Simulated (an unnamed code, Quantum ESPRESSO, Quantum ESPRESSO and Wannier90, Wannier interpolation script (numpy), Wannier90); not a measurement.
# SnSb: spin Hall conductivity from Wannier functions

Aim: the intrinsic spin Hall conductivity of SnSb and its change with filling.

Main program and level: Quantum ESPRESSO and Wannier90; PBE, plane waves, spinors with spin–orbit coupling; Wannier interpolation.

## Step 1: The starting structure

The structure is monoclinic, space group C2/m (No. 12). The conventional cell has a = 3.453 Å, b = 5.389 Å, c = 6.244 Å, α = 90.00°, β = 90.37°, γ = 90.00°. Nearest to Sn lie 2 Sb at 3.12 Å and 6 Sn at 3.20 to 3.45 Å. Sb has 2 Sn at 3.12 Å and 6 Sb at 3.20 to 3.45 Å nearest. Farther neighbours are not listed.

Coordinates:

```cif
data_structure
_symmetry_space_group_name_H-M 'P 1'
_symmetry_Int_Tables_number 1
_cell_length_a 3.2004
_cell_length_b 3.2004
_cell_length_c 6.2442
_cell_angle_alpha 90.198
_cell_angle_beta 90.198
_cell_angle_gamma 114.705
_cell_volume 58.10
loop_
_atom_site_label
_atom_site_type_symbol
_atom_site_fract_x
_atom_site_fract_y
_atom_site_fract_z
_atom_site_occupancy
Sn1 Sn 0.00000 0.00000 0.00000 1
Sb2 Sb 0.00000 0.00000 0.50000 1
```

The cell is taken from the Materials Project. The cell comes from a database of computed structures and need not be a phase that has been made.

## Step 2: SCF on spinors

A spin Hall current needs spin–orbit coupling here, so the states are spinors from the start. The run fixes the density and the energy scale for the windows of the Wannier step.

The input, scf.in:

```
&control
  calculation = 'scf', prefix = 'w', outdir = './tmp', pseudo_dir = './pseudo'
/
&system
  ibrav = 0, nat = 2, ntyp = 2
  ecutwfc = 68
  occupations = 'smearing', smearing = 'fd', degauss = 0.003675
  nbnd = 39
  noncolin = .true., lspinorb = .true.
/
&electrons
  conv_thr = 1e-09, mixing_beta = 0.4, mixing_mode = 'plain', electron_maxstep = 100
/
CELL_PARAMETERS angstrom
 1.72651866 -2.69474014 0.00000000
 1.72651866 2.69474014 0.00000000
 -0.03992878 0.00000000 6.24402237
ATOMIC_SPECIES
 Sn 1.0 Sn.upf
 Sb 1.0 Sb.upf
ATOMIC_POSITIONS crystal
 Sn 0.00000000 0.00000000 0.00000000
 Sb 0.00000000 0.00000000 0.50000000
K_POINTS automatic
 7 7 4 0 0 0
```

Command:

```console
OMP_NUM_THREADS=1 mpirun -n 4 pw.x -nk 4 -in scf.in > scf.out
```

Output:

```text
[excerpt: banner, timings and solver notes left out]
Program PWSCF v.7.5 starts
     bravais-lattice index     =            0
     lattice parameter (alat)  =       6.0479  a.u.
     unit-cell volume          =     392.0841 (a.u.)^3
     number of atoms/cell      =            2
     number of atomic types    =            2
     number of electrons       =        29.00
     number of Kohn-Sham states=           39
     kinetic-energy cutoff     =      68.0000  Ry
     charge density cutoff     =     272.0000  Ry
     scf convergence threshold =      1.0E-09
     mixing beta               =       0.4000
     number of iterations used =            8  plain     mixing
     Exchange-correlation= PBE
                           (   1   4   3   4   0   0   0)
     Non magnetic calculation with spin-orbit
     celldm(1)=   6.047859  celldm(2)=   0.000000  celldm(3)=   0.000000
     celldm(4)=   0.000000  celldm(5)=   0.000000  celldm(6)=   0.000000
     crystal axes: (cart. coord. in units of alat)
               a(1) = (   0.539471  -0.842004   0.000000 )
               a(2) = (   0.539471   0.842004   0.000000 )
               a(3) = (  -0.012476   0.000000   1.951020 )
     reciprocal axes: (cart. coord. in units 2 pi/alat)
               b(1) = (  0.926833 -0.593821  0.005927 )
               b(2) = (  0.926833  0.593821  0.005927 )
               b(3) = ( -0.000000  0.000000  0.512552 )
     PseudoPot. # 1 for Sn read from file:
     ./pseudo/Sn.upf
     Pseudo is Norm-conserving + core correction, Zval = 14.0
     Generated using ONCVPSP code by D. R. Hamann
     PseudoPot. # 2 for Sb read from file:
     ./pseudo/Sb.upf
     Pseudo is Norm-conserving + core correction, Zval = 15.0
     Generated using ONCVPSP code by D. R. Hamann
     atomic species   valence    mass     pseudopotential
     Sn               14.00     1.00000     Sn( 1.00)
     Sb               15.00     1.00000     Sb( 1.00)
      4 Sym. Ops., with inversion, found
   Cartesian axes
     site n.     atom                  positions (alat units)
         1        Sn     tau(   1) = (   0.0000000   0.0000000   0.0000000  )
         2        Sb     tau(   2) = (  -0.0062381   0.0000000   0.9755098  )
     number of k points=    60  Fermi-Dirac smearing, width (Ry)=  0.0037
                       cart. coord. in units 2pi/alat
        k(    1) = (   0.0000000   0.0000000   0.0000000), wk =   0.0051020
        k(    2) = (   0.0000000   0.0000000   0.1281381), wk =   0.0102041
[... cut ...]
   -18.0886 -18.0886 -11.5354 -11.5354 -11.5107 -11.5107 -10.5319 -10.5319
   -10.4747 -10.4747 -10.4225 -10.4225   2.8127   2.8127   5.7992   5.7992
     5.9880   5.9880   7.9032   7.9032   9.6170   9.6170  10.2771  10.2771
    11.8226  11.8226  14.6940  14.6940  16.0500  16.0500  17.5917
          k =-0.0000-0.5090-0.0000 (  3730 PWs)   bands (ev):
   -19.3901 -19.3901 -19.3458 -19.3458 -18.1663 -18.1663 -18.1170 -18.1170
   -18.0893 -18.0893 -11.5406 -11.5406 -11.5101 -11.5101 -10.5377 -10.5377
   -10.4763 -10.4763 -10.4169 -10.4169   2.0662   2.0662   5.5979   5.5979
     6.2941   6.2941   8.3395   8.3395   9.1232   9.1232  11.3290  11.3290
    14.0241  14.0241  14.1620  14.1620  15.4955  15.4955  17.6531
          k =-0.0000-0.5090 0.1281 (  3724 PWs)   bands (ev):
   -19.3899 -19.3899 -19.3454 -19.3454 -18.1662 -18.1662 -18.1168 -18.1168
   -18.0886 -18.0886 -11.5408 -11.5408 -11.5104 -11.5104 -10.5378 -10.5378
   -10.4767 -10.4767 -10.4170 -10.4170   2.1841   2.1841   4.9366   4.9366
     6.4325   6.4325   8.4774   8.4774   9.8750   9.8750  11.4618  11.4618
    13.7855  13.7855  14.9658  14.9658  15.4348  15.4355  15.8018
          k =-0.0000-0.5090-0.2563 (  3728 PWs)   bands (ev):
   -19.3899 -19.3899 -19.3454 -19.3454 -18.1661 -18.1661 -18.1168 -18.1168
   -18.0883 -18.0883 -11.5410 -11.5410 -11.5107 -11.5107 -10.5380 -10.5380
   -10.4772 -10.4772 -10.4171 -10.4171   2.3326   2.3326   4.4225   4.4225
     6.6243   6.6243   8.1143   8.1143  11.5145  11.5145  12.1473  12.1473
    12.8116  12.8116  13.5080  13.5080  15.9326  15.9326  16.8075
     the Fermi energy is    10.4272 ev
!    total energy              =    -339.36905897 Ry
     estimated scf accuracy    <          2.7E-11 Ry
     smearing contrib. (-TS)   =      -0.00078934 Ry
     internal energy E=F+TS    =    -339.36826963 Ry
     The total energy is F=E-TS. E is the sum of the following terms:
     one-electron contribution =    -120.85815559 Ry
     hartree contribution      =      77.85957682 Ry
     xc contribution           =     -89.46296288 Ry
     ewald contribution        =    -206.90672797 Ry
     convergence has been achieved in   9 iterations
     XML data file, charge density, pseudopotentials, collected wavefunctions
     Called by init_run:
     Called by electrons:
     Called by c_bands:
     Called by *egterg:
     Called by h_psi:
                                        0.00s GPU  (     608 calls)
     General routines
     Parallel routines
=------------------------------------------------------------------------------=
   JOB DONE.
=------------------------------------------------------------------------------=
=------------------------------------------------------------------------------=
   JOB DONE.
=------------------------------------------------------------------------------=
```

It took 36 s on 4 MPI ranks of AMD EPYC 9B14 (Zen 4), shared host; 2.4 min of CPU time.

This step gave:

```yaml
fermi_energy: 10.43 eV
```

The run, held to time reversal, converged; its Fermi energy lies at 10.43 eV on this program's zero.

## Step 3: Reference path

A path that lies mostly off the mesh serves as the test of the interpolation.

The input, bands.in:

```
&control
  calculation = 'bands', prefix = 'w', outdir = './tmp', pseudo_dir = './pseudo', verbosity = 'low'
/
&system
  ibrav = 0, nat = 2, ntyp = 2
  ecutwfc = 68
  occupations = 'smearing', smearing = 'fd', degauss = 0.003675
  nbnd = 39
  noncolin = .true., lspinorb = .true.
/
&electrons
  conv_thr = 1e-09, mixing_beta = 0.4, mixing_mode = 'plain', electron_maxstep = 100, diago_full_acc = .true.
/
CELL_PARAMETERS angstrom
 1.72651866 -2.69474014 0.00000000
 1.72651866 2.69474014 0.00000000
 -0.03992878 0.00000000 6.24402237
ATOMIC_SPECIES
 Sn 1.0 Sn.upf
 Sb 1.0 Sb.upf
ATOMIC_POSITIONS crystal
 Sn 0.00000000 0.00000000 0.00000000
 Sb 0.00000000 0.00000000 0.50000000
K_POINTS crystal_b
6
 0.00000000 0.00000000 0.00000000 10
 -0.50000000 0.50000000 0.00000000 10
 -0.50000000 0.50000000 0.50000000 10
 0.00000000 0.00000000 0.50000000 10
 0.00000000 0.00000000 0.00000000 10
 -0.50000000 -0.00000000 0.50000000 10
```

Command:

```console
OMP_NUM_THREADS=1 mpirun -n 4 pw.x -nk 4 -in bands.in > bands.out
```

Output:

```text
[excerpt: banner, timings and solver notes left out]
[banner, memory and clock lines left out]
     bravais-lattice index     =            0
     lattice parameter (alat)  =       6.0479  a.u.
     unit-cell volume          =     392.0841 (a.u.)^3
     number of atoms/cell      =            2
     number of atomic types    =            2
     number of electrons       =        29.00
     number of Kohn-Sham states=           39
     kinetic-energy cutoff     =      68.0000  Ry
     charge density cutoff     =     272.0000  Ry
     Exchange-correlation= PBE
[...]
13.6238  13.6238  15.5416  15.5416  15.9355  15.9355  16.9572
          k =-0.4634 0.2969 0.2533 (  3704 PWs)   bands (ev):
   -19.4004 -19.4004 -19.3442 -19.3442 -18.1802 -18.1802 -18.1161 -18.1161
   -18.0882 -18.0882 -11.5586 -11.5586 -11.5098 -11.5098 -10.5500 -10.5500
   -10.4847 -10.4847 -10.4151 -10.4151   1.9647   1.9647   4.1910   4.1910
     5.7036   5.7036   6.9116   6.9116  11.5826  11.5826  12.5016  12.5016
    13.5896  13.5896  15.4905  15.4905  16.0246  16.0246  16.3767
     XML data file, pseudopotentials, collected wavefunctions
                                        0.00s GPU  (     589 calls)
                                        0.00s GPU  (     589 calls)
```

Elapsed: 22 s, on 4 MPI ranks; 87 s of CPU time.

## Step 4: Non-self-consistent run

This interface needs every point of a uniform mesh, without symmetry, and many empty states for the outer window.

The input, nscf.in:

```
&control
  calculation = 'nscf', prefix = 'w', outdir = './tmp', pseudo_dir = './pseudo', verbosity = 'low'
/
&system
  ibrav = 0, nat = 2, ntyp = 2
  ecutwfc = 68
  occupations = 'smearing', smearing = 'fd', degauss = 0.003675
  nbnd = 46
  noncolin = .true., lspinorb = .true.
  nosym = .true., noinv = .true.
/
&electrons
  conv_thr = 1e-09, mixing_beta = 0.4, mixing_mode = 'plain', electron_maxstep = 100, diago_full_acc = .true.
/
CELL_PARAMETERS angstrom
 1.72651866 -2.69474014 0.00000000
 1.72651866 2.69474014 0.00000000
 -0.03992878 0.00000000 6.24402237
ATOMIC_SPECIES
 Sn 1.0 Sn.upf
 Sb 1.0 Sb.upf
ATOMIC_POSITIONS crystal
 Sn 0.00000000 0.00000000 0.00000000
 Sb 0.00000000 0.00000000 0.50000000
K_POINTS crystal
75
 0.0000000000 0.0000000000 0.0000000000 0.01333333
 0.0000000000 0.0000000000 0.3333333333 0.01333333
 0.0000000000 0.0000000000 0.6666666667 0.01333333
 ... (the rest of the uniform mesh)
```

Command:

```console
OMP_NUM_THREADS=1 mpirun -n 4 pw.x -nk 4 -in nscf.in > nscf.out
```

Output:

```text
[excerpt: banner, timings and solver notes left out]
[banner, memory and clock lines left out]
     bravais-lattice index     =            0
     lattice parameter (alat)  =       6.0479  a.u.
     unit-cell volume          =     392.0841 (a.u.)^3
     number of atoms/cell      =            2
     number of atomic types    =            2
     number of electrons       =        29.00
     number of Kohn-Sham states=           46
     kinetic-energy cutoff     =      68.0000  Ry
     charge density cutoff     =     272.0000  Ry
[...]
-18.1020 -18.1020 -11.5464 -11.5464 -11.5231 -11.5231 -10.5315 -10.5315
   -10.4879 -10.4879 -10.4625 -10.4625   0.6424   0.6424   2.8836   2.8836
     8.9089   8.9089   9.1745   9.1745  10.5637  10.5637  11.2647  11.2647
    12.4468  12.4468  13.0291  13.0291  17.6007  17.6007  19.1655  19.1655
    21.1055  21.1055  22.4656  22.4656  23.3249  23.3249
     the Fermi energy is    10.5992 ev
     (compare with:    10.4272 eV, computed in scf)
     XML data file, pseudopotentials, collected wavefunctions
                                        0.00s GPU  (    1114 calls)
                                        0.00s GPU  (    1114 calls)
```

It took 51 s on 4 MPI ranks.

## Step 5: The interface to Wannier90

Overlaps between neighbouring points give spreads and the position operator; the spin matrices serve the spin current.

The input, pw2wan.in:

```
&inputpp
  outdir = './tmp', prefix = 'w', seedname = 'w'
  write_mmn = .true., write_amn = .true., write_spn = .true., spn_formatted = .true.
/
```

Command:

```console
OMP_NUM_THREADS=1 mpirun -n 4 pw2wannier90.x -in pw2wan.in > pw2wannier90.out
```

Output:

```text
[excerpt: banner, timings and solver notes left out]
[banner, memory and clock lines left out]
     Reading nscf_save data
     ./tmp/w.save/
     IMPORTANT: XC functional enforced from input :
     Exchange-correlation= PBE
                           (   1   4   3   4   0   0   0)
     Any further DFT definition will be discarded
     Please, verify this is what you really want
     Reading collected, re-writing distributed wavefunctions
      Spin CASE ( non-collinear )
  Wannier mode is: standalone
  -----------------
  *** Reading nnkp
  -----------------
[...]
0.000000    0.000000    0.000000  1  1  1    1.000000
[... cut ...]
  *** Compute  A projections
  Number of local k points =       75
  AMN calculated
  ---------------
  *** Compute  M
  ---------------
  Number of local k points =       75
  MMN calculated
  ------------------
  *** Compute  Spin
  ------------------
  Number of local k points =       75
  SPIN calculated
  *** Orbital terms are not computed
  *** SHC terms are not computed
  ----------------
  *** Write bands
  ----------------
  *** Plot info is not printed
  *** Parity info is not printed
  ------------
  *** Stop pp
  ------------
     Internal routines:
     Internal routines:
```

It took 12 s on 4 MPI ranks; 48 s of CPU time.

## Step 6: Wannier90

Wannier90 first disentangles the subspace, then fixes the gauge.

The input, w.win:

```
num_wann = 16
num_bands = 26
exclude_bands = 1-20
dis_win_max = 20.13
dis_froz_max = 12.93
dis_num_iter = 200
dis_conv_tol = 1e-7
dis_mix_ratio = 0.8
num_iter = 200
conv_tol = 1e-6
conv_window = 4
num_print_cycles = 50
guiding_centres = true
spinors = true
spn_formatted = true
write_u_matrices = true
begin projections
f=0.000000,0.000000,0.000000:s;p
f=0.000000,0.000000,0.500000:s;p
end projections
begin unit_cell_cart
ang
 1.72651866 -2.69474014 0.00000000
 1.72651866 2.69474014 0.00000000
 -0.03992878 0.00000000 6.24402237
end unit_cell_cart
begin atoms_frac
Sn 0.00000000 0.00000000 0.00000000
Sb 0.00000000 0.00000000 0.50000000
end atoms_frac
mp_grid = 5 5 3
begin kpoints
 0.0000000000 0.0000000000 0.0000000000
 0.0000000000 0.0000000000 0.3333333333
 0.0000000000 0.0000000000 0.6666666667
 ... (the rest of the uniform mesh)
end kpoints
```

Command:

```console
OMP_NUM_THREADS=1 mpirun -n 4 wannier90.x w > wannier90.out
```

Output:

```text
[excerpt: banners, tables of k-points and intermediate centres left out]
                                    SYSTEM
                                    ------
                              Lattice Vectors (Ang)
                    a_1     1.726519  -2.694740   0.000000
                    a_2     1.726519   2.694740   0.000000
                    a_3    -0.039929   0.000000   6.244022
                   Unit Cell Volume:      58.10087  (Ang^3)
                        Reciprocal-Space Vectors (Ang^-1)
                    b_1     1.819611  -1.165824   0.011636
                    b_2     1.819611   1.165824   0.011636
                    b_3    -0.000000   0.000000   1.006272
 *----------------------------------------------------------------------------*
 |   Site       Fractional Coordinate          Cartesian Coordinate (Ang)     |
 +----------------------------------------------------------------------------+
 | sn   1   0.00000   0.00000   0.00000   |    0.00000   0.00000   0.00000    |
 | sb   1   0.00000   0.00000   0.50000   |   -0.01996   0.00000   3.12201    |
 *----------------------------------------------------------------------------*
                                ------------
                                K-POINT GRID
                                ------------
             Grid size =  5 x  5 x  3      Total points =   75
 *---------------------------------- MAIN ------------------------------------*
 |  Number of Wannier Functions               :                16             |
 |  Number of Objective Wannier Functions     :                16             |
 |  Number of input Bloch states              :                26             |
[... cut ...]
 |  Iter     Omega_I(i-1)      Omega_I(i)      Delta (frac.)    Time   |<-- DIS
 +---------------------------------------------------------------------+<-- DIS
[... further iterations ...]
             <<<      Delta < 1.000E-07  over  3 iterations     >>>
             <<< Disentanglement convergence criteria satisfied >>>
        Final Omega_I    25.28679057 (Ang^2)
 +----------------------------------------------------------------------------+
 Writing checkpoint file w.chk... done
 *------------------------------- WANNIERISE ---------------------------------*
[... further iterations ...]
 +--------------------------------------------------------------------+<-- CONV
 Initial State
      0     0.375E+02     0.0000000000       37.5366061860  <-- CONV
      1    -0.156E+00     0.3164260425       37.3803308492  <-- CONV
             <<<     Delta < 1.000E-06  over  4 iterations     >>>
             <<< Wannierisation convergence criteria satisfied >>>
 Final State
  WF centre and spread    1  (  0.000000,  0.000000,  0.000000 )     1.69192211
  WF centre and spread    2  (  0.000000,  0.000000, -0.000000 )     1.69192211
  WF centre and spread    3  (  0.000000,  0.000000, -0.000000 )     2.79559466
  WF centre and spread    4  ( -0.000000,  0.000000,  0.000000 )     2.79559466
  WF centre and spread    5  ( -0.000000, -0.000000,  0.000000 )     2.73155398
  WF centre and spread    6  ( -0.000000, -0.000000, -0.000000 )     2.73155398
  WF centre and spread    7  ( -0.000000, -0.000000,  0.000000 )     2.69666066
  WF centre and spread    8  ( -0.000000, -0.000000, -0.000000 )     2.69666067
  WF centre and spread    9  ( -0.019964, -0.000000,  3.122011 )     1.48425958
  WF centre and spread   10  ( -0.019964,  0.000000,  3.122011 )     1.48425958
  WF centre and spread   11  ( -0.019964,  0.000000,  3.122011 )     2.49354556
  WF centre and spread   12  ( -0.019964, -0.000000,  3.122011 )     2.49354556
  WF centre and spread   13  ( -0.019964,  0.000000,  3.122011 )     2.42897543
  WF centre and spread   14  ( -0.019964, -0.000000,  3.122011 )     2.42897543
  WF centre and spread   15  ( -0.019964,  0.000000,  3.122011 )     2.33824212
  WF centre and spread   16  ( -0.019964, -0.000000,  3.122011 )     2.33824211
  Sum of centres and spreads ( -0.159715, -0.000000, 24.976089 )    37.32150821
         Spreads (Ang^2)       Omega I      =    25.286790570
        ================       Omega D      =     0.000396776
                               Omega OD     =    12.034320878
    Final Spread (Ang^2)       Omega Total  =    37.321508224
 Writing checkpoint file w.chk... done
 *---------------------------------------------------------------------------*
 |                               PLOTTING                                    |
 *---------------------------------------------------------------------------*
 All done: wannier90 exiting
```

Numbers from this step:

```
gauge-invariant spread : 25.29 Å²
diagonal spread        : 3.97e-4 Å²
off-diagonal spread    : 12.03 Å²
total spread           : 37.32 Å²
```

(Part 1 of 2 ends here.)

[Logs and program files are shortened in this print: banners, set-up blocks, solver, clock and traceback lines can be left out without a mark of their own.]

[Logs are printed without paths, hosts, clocks, repeated set-up lines and the standing remarks that a program may print on its own settings, such as how far it seeks lower states.]

[Hosts, paths, dates, database ids (printed as entryN), source tags and the programs' standing remarks are cut or masked in the printed files.]

[Where a cell is said to come from a database of computed structures, the database is the Materials Project.]

[Lattice constants of own cells that a recipe calls measured were typed without a cited source.]
